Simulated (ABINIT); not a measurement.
# Beyond one shot: ZnSe (Stilleite), part 3 of 3

How far does self-consistency move the gap of ZnSe (Stilleite)?

ABINIT 10.8.3; PBE and many-body steps on it, plane waves. Known limits of the many-body steps: not at the basis limit; no spin-orbit coupling; coarse k mesh.

So far. Step 11 (Self-consistent COHSEX, cycle 3): Against the cycle before, the gap moves by +0.092 eV.

**14. Self-consistent COHSEX, cycle 4**

This step: self-consistent COHSEX on PBE, plane waves, norm-conserving pseudopotentials.

File run.abi:

```
acell 3*1.0 Angstrom
rprim 
  -0.000000000000 2.833800000000 2.833800000000
  2.833800000000 -0.000000000000 2.833800000000
  2.833800000000 2.833800000000 0.000000000000
ntypat 2
znucl 30 34
natom 2
typat 1 2
xred 
  0.000000000000 0.000000000000 0.000000000000
  0.250000000000 0.250000000000 0.250000000000
pp_dirpath "pseudos"
pseudos "Zn.upf, Se.upf"
ecut 48
ngkpt 4 4 4
nshiftk 1
shiftk 0 0 0
kptopt 1
chksymbreak 0
istwfk *1
occopt 1
irdwfk 1
optdriver 4
nband 95
gwcalctyp 27
ecutsigx 48
symsigma 0
nkptgw 8
kptgw 
  0.0000000000 0.0000000000 0.0000000000
  0.2500000000 0.0000000000 0.0000000000
  0.5000000000 0.0000000000 0.0000000000
  0.2500000000 0.2500000000 0.0000000000
  0.5000000000 0.2500000000 0.0000000000
  -0.2500000000 0.2500000000 0.0000000000
  0.5000000000 0.5000000000 0.0000000000
  -0.2500000000 0.5000000000 0.2500000000
bdgw 
  15 32
  15 32
  15 32
  15 32
  15 32
  15 32
  15 32
  15 32
ecuteps 5
irdscr 1
irdqps 1
rhoqpmix 0.3
indata_prefix "in"
outdata_prefix "out"
tmpdata_prefix "tmp"
```

Started as:

```bash
OMP_NUM_THREADS=1 mpirun -n 8 abinit run.abi > log
```

Numbers of over 12 decimals in the logs are rounded to 6 here.

What it wrote:

```text
.Version 10.8.3 of ABINIT. v10.8.2 released Aug 2026.

 Symmetries : space group F-4 3 m (#216); Bravais cF (face-center cubic)
[... echo of the input left out ...]
== DATASET  1 ==================================================================
-   mpi_nproc: 8, omp_nthreads: 1 (-1 if OMP is not activated)

--- !DatasetInfo
iteration_state: {dtset: 1, }
dimensions: {natom: 2, nkpt: 8, mband: 95, nsppol: 1, nspinor: 1, nspden: 1, mpw: 4910, }
cutoff_energies: {ecut:  48.0, pawecutdg:  -1.0, }
[...]
.  kptgw no:  3; Maximum DeltaE = (   0.013   0.000) for band index:  4
[...]
.  kptgw no:  7; Maximum DeltaE = (   0.013   0.000) for band index:  4
.  kptgw no:  8; Maximum DeltaE = (   0.012   0.000) for band index:  3

== END DATASET(S) ==============================================================
================================================================================

 -outvars: echo values of variables after computation  --------
           etotal      0.0000000000E+00
            nband          95
             nkpt           8
          spgroup         216
 [... the other variables as echoed above ...]

 Calculation completed.
```

It took 3.6 min on 8 MPI ranks of Arm Neoverse V1, shared host; peak memory 3.4 GiB; 25 min of CPU time.

Numbers from this step:

```yaml
quasiparticle_gap_on_the_mesh: 2.912 eV
gap_of_the_density_functional_on_the_mesh: 1.288 eV
k_of_the_valence_top: 0, 0, 0
k_of_the_conduction_bottom: 0, 0, 0
least_direct_quasiparticle_gap_on_the_computed_points: 2.912 eV
```

Against the cycle before, the gap moves by +0.011 eV.

**15. Screening, 4×4×4 mesh, 95 bands, screening to 136.1 eV**

This step: RPA screening on PBE, plane waves, norm-conserving pseudopotentials.

File run.abi:

```
acell 3*1.0 Angstrom
rprim 
  -0.000000000000 2.833800000000 2.833800000000
  2.833800000000 -0.000000000000 2.833800000000
  2.833800000000 2.833800000000 0.000000000000
ntypat 2
znucl 30 34
natom 2
typat 1 2
xred 
  0.000000000000 0.000000000000 0.000000000000
  0.250000000000 0.250000000000 0.250000000000
pp_dirpath "pseudos"
pseudos "Zn.upf, Se.upf"
ecut 48
ngkpt 4 4 4
nshiftk 1
shiftk 0 0 0
kptopt 1
chksymbreak 0
istwfk *1
occopt 1
irdwfk 1
optdriver 3
nband 95
ecuteps 5
inclvkb 2
awtr 1
symchi 1
gwcalctyp 27
nfreqre 1
nfreqim 0
mbpt_sciss 1.919 eV
nqptdm 1
qptdm 
  0 0 0
indata_prefix "in"
outdata_prefix "out"
tmpdata_prefix "tmp"
```

What it wrote:

```text
.Version 10.8.3 of ABINIT. v10.8.2 released Aug 2026.

 Symmetries : space group F-4 3 m (#216); Bravais cF (face-center cubic)
[... echo of the input left out ...]
== DATASET  1 ==================================================================
-   mpi_nproc: 8, omp_nthreads: 1 (-1 if OMP is not activated)

--- !DatasetInfo
iteration_state: {dtset: 1, }
dimensions: {natom: 2, nkpt: 8, mband: 95, nsppol: 1, nspinor: 1, nspden: 1, mpw: 4910, }
cutoff_energies: {ecut:  48.0, pawecutdg:  -1.0, }
[...]
[... chi0 elements left out ...]
 For q-point:  0.000010 0.000020 0.000030
  dielectric constant =   8.3207
  dielectric constant without local fields =   8.9045

  Average fulfillment of the sum rule on Im[epsilon] for q-point    1 :     32.82  [%]
[... wings left out ...]
== END DATASET(S) ==============================================================
================================================================================

 -outvars: echo values of variables after computation  --------
           etotal      0.0000000000E+00
            nband          95
             nkpt           8
          spgroup         216
 [... the other variables as echoed above ...]

 Calculation completed.
```

It took 15 s on 8 MPI ranks; peak memory 1.7 GiB; 93 s of CPU time.

This step gave:

- ε∞ with local fields, on this mesh, along the program's q direction: 8.321
- the same without local fields: 8.905
- plasma frequency: 36.51 eV
- plane waves in the screening matrix: 169

This screening uses the functional's bands under a rigid shift, the mean opening of the cycle before.

**16. Screening, 4×4×4 mesh, 95 bands, screening to 136.1 eV**

This step: RPA screening on PBE from quasiparticle energies and orbitals, plane waves, norm-conserving pseudopotentials.

run.abi: that of step 15 with these lines changed.

```diff
@@ -32,6 +32,12 @@
 nfreqim 0
-mbpt_sciss 1.919 eV
-nqptdm 1
+irdqps 1
+nqptdm 7
 qptdm 
-  0 0 0
+  0.2500000000 0.0000000000 0.0000000000
+  0.5000000000 0.0000000000 0.0000000000
+  0.2500000000 0.2500000000 0.0000000000
+  0.5000000000 0.2500000000 0.0000000000
+  -0.2500000000 0.2500000000 0.0000000000
+  0.5000000000 0.5000000000 0.0000000000
+  -0.2500000000 0.5000000000 0.2500000000
 indata_prefix "in"
```

File mrgscr.stdin:

```
2
merged
q0_SCR
out_SCR
1
```

Started as:

```bash
OMP_NUM_THREADS=1 mpirun -n 8 abinit run.abi > log; mrgscr < mrgscr.stdin
```

What it wrote:

```text
.Version 10.8.3 of ABINIT. v10.8.2 released Aug 2026.

 Symmetries : space group F-4 3 m (#216); Bravais cF (face-center cubic)
[... echo of the input left out ...]
== DATASET  1 ==================================================================
-   mpi_nproc: 8, omp_nthreads: 1 (-1 if OMP is not activated)

--- !DatasetInfo
iteration_state: {dtset: 1, }
dimensions: {natom: 2, nkpt: 8, mband: 95, nsppol: 1, nspinor: 1, nspden: 1, mpw: 4910, }
cutoff_energies: {ecut:  48.0, pawecutdg:  -1.0, }
[...]
q-point number  1        q = ( 0.250000, 0.000000, 0.000000) [r.l.u.]
--------------------------------------------------------------------------------
[... chi0 elements left out ...]
  Average fulfillment of the sum rule on Im[epsilon] for q-point    2 :     41.83  [%]

--------------------------------------------------------------------------------
  q-point number  2        q = ( 0.500000, 0.000000, 0.000000) [r.l.u.]
--------------------------------------------------------------------------------
[... chi0 elements left out ...]
  Average fulfillment of the sum rule on Im[epsilon] for q-point    3 :     38.04  [%]

 [... 5 further q-points ...]
```

Wall time 58 s (8 MPI ranks); peak memory 1.7 GiB.

Numbers from this step:

```
plasma frequency                    : 36.51 eV
plane waves in the screening matrix : 169
```

This screening reads the quasiparticle levels of the cycle before.

**17. Self-consistent COHSEX, cycle 5**

This step: self-consistent COHSEX on PBE, plane waves, norm-conserving pseudopotentials.

run.abi: that of step 16 with these lines changed.

```diff
@@ -23,14 +23,10 @@
 irdwfk 1
-optdriver 3
+optdriver 4
 nband 95
-ecuteps 5
-inclvkb 2
-awtr 1
-symchi 1
 gwcalctyp 27
-nfreqre 1
-nfreqim 0
-irdqps 1
-nqptdm 7
-qptdm 
+ecutsigx 48
+symsigma 0
+nkptgw 8
+kptgw 
+  0.0000000000 0.0000000000 0.0000000000
   0.2500000000 0.0000000000 0.0000000000
@@ -42,2 +38,15 @@
   -0.2500000000 0.5000000000 0.2500000000
+bdgw 
+  15 32
+  15 32
+  15 32
+  15 32
+  15 32
+  15 32
+  15 32
+  15 32
+ecuteps 5
+irdscr 1
+irdqps 1
+rhoqpmix 0.3
 indata_prefix "in"
```

Started as:

```bash
OMP_NUM_THREADS=1 mpirun -n 8 abinit run.abi > log
```

What it wrote:

```text
.Version 10.8.3 of ABINIT. v10.8.2 released Aug 2026.

 Symmetries : space group F-4 3 m (#216); Bravais cF (face-center cubic)
[... echo of the input left out ...]
== DATASET  1 ==================================================================
-   mpi_nproc: 8, omp_nthreads: 1 (-1 if OMP is not activated)

--- !DatasetInfo
iteration_state: {dtset: 1, }
dimensions: {natom: 2, nkpt: 8, mband: 95, nsppol: 1, nspinor: 1, nspden: 1, mpw: 4910, }
cutoff_energies: {ecut:  48.0, pawecutdg:  -1.0, }
[...]
.  kptgw no:  3; Maximum DeltaE = (   0.003  -0.000) for band index:  7
[...]
.  kptgw no:  7; Maximum DeltaE = (   0.013  -0.000) for band index:  4
.  kptgw no:  8; Maximum DeltaE = (   0.012   0.000) for band index:  3

== END DATASET(S) ==============================================================
================================================================================

 -outvars: echo values of variables after computation  --------
           etotal      0.0000000000E+00
            nband          95
             nkpt           8
          spgroup         216
 [... the other variables as echoed above ...]

 Calculation completed.
```

It took 2.9 min on 8 MPI ranks; peak memory 3.4 GiB; 20 min of CPU time.

This step gave:

* quasiparticle gap on the mesh: 2.902 eV
* gap of the density functional on the mesh: 1.288 eV
* k of the valence top: 0, 0, 0
* k of the conduction bottom: 0, 0, 0
* least direct quasiparticle gap on the computed points: 2.902 eV

Against the cycle before, the gap moves by −0.010 eV.

**18. The runs together**

Times are wall times on 8 MPI ranks of Arm Neoverse V1, shared host, good to a factor of about two. A run's time includes the screening step that it read.

| run | mesh | bands | screening cutoff (eV) | DFT gap (eV) | gap on the mesh (eV) | direct (eV) | ε∞ used | time |
| --- | --- | --- | --- | --- | --- | --- | --- | --- |
| G0W0 | 4×4×4 | 95 | 136.1 | 1.288 | 2.008 | 2.008 | 13.51 | 76 s |
| self-consistent COHSEX, cycle 1 | 4×4×4 | 95 | 136.1 | 1.288 | 2.452 | 2.452 | 13.51 | 5.7 min |
| self-consistent COHSEX, cycle 2 | 4×4×4 | 95 | 136.1 | 1.288 | 2.809 | 2.809 | 9.02 | 5.4 min |
| self-consistent COHSEX, cycle 3 | 4×4×4 | 95 | 136.1 | 1.288 | 2.901 | 2.901 | 8.45 | 4.1 min |
| self-consistent COHSEX, cycle 4 | 4×4×4 | 95 | 136.1 | 1.288 | 2.912 | 2.912 | 8.33 | 4.3 min |
| self-consistent COHSEX, cycle 5 | 4×4×4 | 95 | 136.1 | 1.288 | 2.902 | 2.902 | 8.32 | 4.1 min |

**19. What came out**

| Quantity | Value |
| --- | --- |
| G0W0 | 2.008 eV |
| self-consistent COHSEX, cycle 1 | 2.452 eV |
| self-consistent COHSEX, cycle 2 | 2.809 eV |
| self-consistent COHSEX, cycle 3 | 2.901 eV |
| self-consistent COHSEX, cycle 4 | 2.912 eV |
| self-consistent COHSEX, cycle 5 | 2.902 eV |
| known limits | not at the basis limit; no spin-orbit coupling; coarse k mesh |

**Reading.** Only the bands that the input lists are updated; the others, empty or deep, keep the functional's energies or take a rigid shift. Self-consistent COHSEX ends at 2.90 eV, +0.89 eV from G0W0, after 5 cycles that took 23 min beside the first screening; the last moved the gap by 0.010 eV. Against experiment, by self-consistent COHSEX, cycle 5: the direct gap of 2.90 eV lies +0.21 eV from the measured 2.695 ± 0.003 eV (exciton, 300 K, 2023). An exciton line or allowed optical edge lies below the quasiparticle gap by the binding energy; a forbidden edge can push the onset above it. These are gaps on the mesh, at modest bands and cutoff. The calculation has static nuclei and no excitons; a measured gap holds zero-point and thermal motion, which mostly lowers it. Bands and cutoff are finite, so the gap is not at the basis limit. The miss can reach some tenths of an eV and take either sign; the mesh is an error of its own. The 4×4×4 mesh is coarse for this cell, which bears on the long-range parts of exchange and screening. In the updated screening the q = 0 part is built from Kohn-Sham bands under a rigid shift, the other q from the quasiparticle levels. The many-body steps are scalar-relativistic: spin-orbit coupling is not in them.

[Paths, hosts, dates, memory and timing lines, banners, echoed tables and standing remarks are left out of the program output.]

[Logs are printed without paths, hosts, clocks, repeated set-up lines and the standing remarks that a program may print on its own settings, such as how far it seeks lower states.]

[Runs of the session that timed out or met a known fault of the program may be left out.]

[Hosts, paths, dates, database ids (printed as entryN), source tags and the programs' standing remarks are cut or masked in the printed files.]

[G0W0 gaps are taken among the corrected bands and points alone; a level outside them can change the order at an edge.]

[Where the unnamed code stands beside ABINIT at settings called matched, ABINIT's density can come from a denser mesh and the files from another edition; pairs whose starting gaps differed by over 0.03 eV were left out, so agreement reads better than it is.]
